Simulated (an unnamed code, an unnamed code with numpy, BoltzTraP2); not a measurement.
# CaC2: deformation potentials from strained cells, part 2 of 2

Wanted: volume and shear deformation potentials of CaC2, with elastic constants from the same runs. The cell was relaxed beforehand at this level; its volume lies 3.5 % under that of the starting entry.

unnamed code; DFT PBEsol, scalar-relativistic, plane waves, PAW.

So far. Step 5 (Strained cell: uniform, -0.5 %): The pressure is 1.01 GPa.

### Step 9. Strained cell: along z, -0.5 %

The opposite sign, so that central differences cancel the even orders.

Input file input.yaml:

```yaml
crystal:
  lattice:
    - [-1.9100023133, 1.9100023133, 3.1533096687]
    - [1.9100023133, -1.9100023133, 3.1533096687]
    - [1.9100023133, 1.9100023133, -3.1533096687]
  atoms:
    - { symbol: Ca, position: [0.0, 0.0, 0.0] }
    - { symbol: C, position: [0.5993662605, 0.5993662605, 0.0] }
    - { symbol: C, position: [0.4006337395, 0.4006337395, 0.0] }
kpoints:
  mp_grid: { grid: [8, 8, 8] }
hamiltonian:
  xc: pbesol
scf:
  occupations: { method: gaussian, width: 0.01 }
  n_extra_bands: 6
output:
  forces: true
  stress: true
  eigenvalues: true
  eigenstates:
    kpoints:
      - [0.5, 0.5, 0.0]
      - [0.0, 0.0, 0.5]
      - [-0.405223627, -0.405223627, 0.405223627]
  write_potential: true
  volumetric_format: npy
relax:
  adjacent_minimum: "off"
  f_tol: 0.002
  max_steps: 30
```

The run is started by

```sh
> dft run input.yaml --threads 2 --pin off --max-ram 5120MiB --backend cpu --events-out ev --progress --plain --runs-dir out
```

Numbers of over 12 decimals in the logs are rounded to 6 here.

Output:

```text
[...]
Crystal: 3 atoms, lattice volume = 46.014 Å³
Basis set: ecut = 420 eV, 903 PW (Γ), exchange–correlation on 60×60×60 points (8 copies of the dense FFT grid, shifted against one another)
Bands: 15, of which v1, the nominal top of the filled ones, is band 9 counted from 1 (8 counted from 0)
Symmetry: 16 space group operations
[...]
k-point 58: bands = [... 5 lower, 0.6039, 3.6043, 3.6043, 5.2033, 8.3849, 11.3337, 11.6986, 12.0745, ... 2 higher]
--- Relaxed structure (4 steps of the walk, 4 accepted, 0 SCFs on fresh bases) ---
  F+E_penalty+E_count = -2286.88927071 eV   max|allowed force component| = 7.483e-4 eV/Å
  atoms:
    - { symbol: Ca, position: [0, 0, 0] }
    - { symbol: C, position: [0.599812, 0.599812, 0] }
    - { symbol: C, position: [0.400188, 0.400188, 0] }
[key lines of the parts left out:]
SCF converged after 6 iterations
Free energy (F): -2286.889271 eV
Fermi energy:    5.742901 eV
P = ⅓ Tr σ = 0.4801 GPa (4.801 kbar)
```

It took 4 s on 2 threads of Arm Neoverse V2, shared host; peak memory 0.33 GiB.

From the run's Fermi level; bands 1 to 9 are filled. Levels at the listed points:

```
     k1       k2      k3  band 7 (eV)  band 8 (eV)  band 9 (eV)  band 10 (eV)  band 11 (eV)  band 12 (eV)
    0.5      0.5       0       -3.317       -2.084       -1.647         0.527          5.37          6.16
      0        0     0.5       -3.317       -2.084       -1.647         0.527          5.37          6.16
-0.4052  -0.4052  0.4052       -2.102       -2.102      -0.5224         2.725         5.608         5.912
```

The relaxation ends 0.4 meV an atom lower, with a largest force component of 7.5e-4 eV/Å.

### Step 10. Deformation potentials

Levels of different cells share no zero. Differences between bands need none; single edges are taken against the potential at the nuclei and a deep semicore band.

This step: DFT PBEsol, scalar-relativistic, plane waves, PAW (unnamed code with numpy post-processing).

Numbers from this step:

* modulus for uniform scaling (Voigt): 65.1 GPa
* conduction volume potential: 7.985 eV, from the deepest semicore band
* valence volume potential: 4.293 eV, from the deepest semicore band
* longitudinal constants: 103.9, 103.9, 246.6 GPa, along x, y and z of the run's Cartesian frame, ions relaxed
* effective acoustic potentials: 8.72, 6.74 eV, electrons and holes, as the scattering model takes them: the volume part, with a shear part where a uniaxial potential or b and d were obtained; below cubic symmetry the r.m.s. over the strain directions that were run, each counted once
* bulk modulus: 58.6 GPa
* volume deformation potential of the gap: 3.692 eV, dE_gap/dlnV
* pressure coefficient of the gap: -74.1 meV/GPa

Central differences at +-0.005; hydro per unit volume strain; mean over a degenerate set; potential at the nuclei: smooth potential under a Gaussian of 0.2 Å, mean over atoms; neither reference gives absolute potentials. Deformation, by row:

```
strain        band     point  kx (Å⁻¹)  ky (Å⁻¹)  kz (Å⁻¹)  dE/d(strain), from the electrostatic potential at the nuclei (eV)  the same from the deepest semicore band (eV)  lowest branch less the mean (eV)  highest branch less the mean (eV)
 hydro  conduction         X     0.822    -0.822         0                                                              5.469                                         7.985                                 -                                  -
 hydro     valence  Γ-M 0.81         0         0    -0.803                                                              1.777                                         4.293                                 -                                  -
    xx  conduction         X     0.822    -0.822         0                                                              4.596                                         6.877                                 -                                  -
    xx     valence  Γ-M 0.81         0         0    -0.803                                                             -0.532                                         1.749                                 -                                  -
    zz  conduction         X     0.822    -0.822         0                                                              7.204                                         10.23                                 -                                  -
    zz     valence  Γ-M 0.81         0         0    -0.803                                                              6.341                                         9.368                                 -                                  -
```

One per cent more volume, by uniform scaling, moves the gap of 1.05 eV by +37 meV.

### Step 11. Outcome

```yaml
modulus_for_uniform_scaling_voigt: 65.1 GPa
conduction_volume_potential: 7.985 eV, from the deepest semicore band
valence_volume_potential: 4.293 eV, from the deepest semicore band
longitudinal_constants: 103.9, 103.9, 246.6 GPa, along x, y and z of the run's Cartesian frame, ions relaxed
effective_acoustic_potentials: 8.72, 6.74 eV, electrons and holes, as the scattering model takes them: the volume part, with a shear part where a uniaxial potential or b and d were obtained; below cubic symmetry the r.m.s. over the strain directions that were run, each counted once
bulk_modulus: 58.6 GPa
volume_deformation_potential_of_the_gap: 3.692 eV, dE_gap/dlnV
pressure_coefficient_of_the_gap: -74.1 meV/GPa
```

What this shows: The gap changes by 3.69 eV per unit of uniform volume strain, and by -74 meV per GPa of hydrostatic pressure. Uniform shrinking of the cell narrows the gap. Pressure strains the axes unevenly, so the pressure coefficient follows from the strain along each axis and is not the volume potential over the bulk modulus. Differences between bands need no reference. Shifts of a single edge depend on the reference, and neither one used here is absolute. Below cubic symmetry pressure strains the axes unequally, so the pressure coefficient is built from the potentials along the axes and differs from −a/B.

[Launcher and loader lines and one remark on files are left out of these logs.]

[Logs are printed without paths, hosts, clocks, repeated set-up lines and the standing remarks that a program may print on its own settings, such as how far it seeks lower states.]

[Hosts, paths, dates, database ids (printed as entryN), source tags and the programs' standing remarks are cut or masked in the printed files.]
